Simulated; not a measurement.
Records of electronic-structure calculations.

## CuS (F-43m): from the cell to its phonons

It takes space group F-43m (No. 216, cubic). The conventional cell has a = 5.071 Å, b = 5.071 Å, c = 5.071 Å, α = 90.00°, β = 90.00°, γ = 90.00°. Nearest to Cu lie 4 S at 2.20 Å. S has 4 Cu at 2.20 Å nearest. Farther neighbours and most contacts between anions are not listed.

```yaml
method: DFT PBEsol+D3(BJ), scalar-relativistic, plane waves, PAW
program: unnamed code
settings_of_one_run: cutoff 420 eV, 12×12×12 k-mesh, 4×4×4 q-mesh, Methfessel-Paxton occupations, smearing width 0.15 eV
cost: 4 runs, 3.7 min in all on 4 threads of Arm Neoverse V1, shared host (the runs of this entry)
notes: With no gap, or one that is small against the smearing, the frequencies hang on the k mesh and the smearing, most of all near Kohn anomalies. The phonon runs are without spin polarisation, although the cell has an odd electron count. In the phonons the program treats the change of the C6 weights of the dispersion term with coordination only in part. These are harmonic frequencies at zero temperature: anharmonic shifts, linewidths and thermal expansion are left out.
space_group_after_relaxation_within_0p01_a: F-43m
volume_per_atom: 16.3 Å³
electronic_character: no gap on this mesh
highest_optical_mode_at_the_zone_centre_no_lo_to_term: 308 cm⁻¹
lowest_optical_zone_centre_mode: 308 cm⁻¹
lowest_mode_on_the_q_mesh_acoustic_modes_at_gamma_apart: 47.9 cm⁻¹
highest_frequency_on_the_path_or_at_a_solved_wavevector: 352 cm⁻¹
zero_point_energy_per_atom: 40.7 meV
heat_capacity_at_300_k: 22.3 J/(mol atoms K)
vibrational_entropy_at_300_k: 30.1 J/(mol atoms K)
debye_temperature_second_moment: 460 K
imaginary_modes_on_the_4x4x4_q_mesh: none
```

The structure is a minimum as far as tested: no mode is imaginary at the 8 irreducible wavevectors of the 4×4×4 mesh, and the softest away from the acoustic zeros lies at 48 cm⁻¹. The optical modes at Γ form one degenerate level at 308 cm⁻¹.

[Logs are printed without paths, hosts, clocks, repeated set-up lines and the standing remarks that a program may print on its own settings, such as how far it seeks lower states.]

[Hosts, paths, dates, database ids (printed as entryN), source tags and the programs' standing remarks are cut or masked in the printed files.]
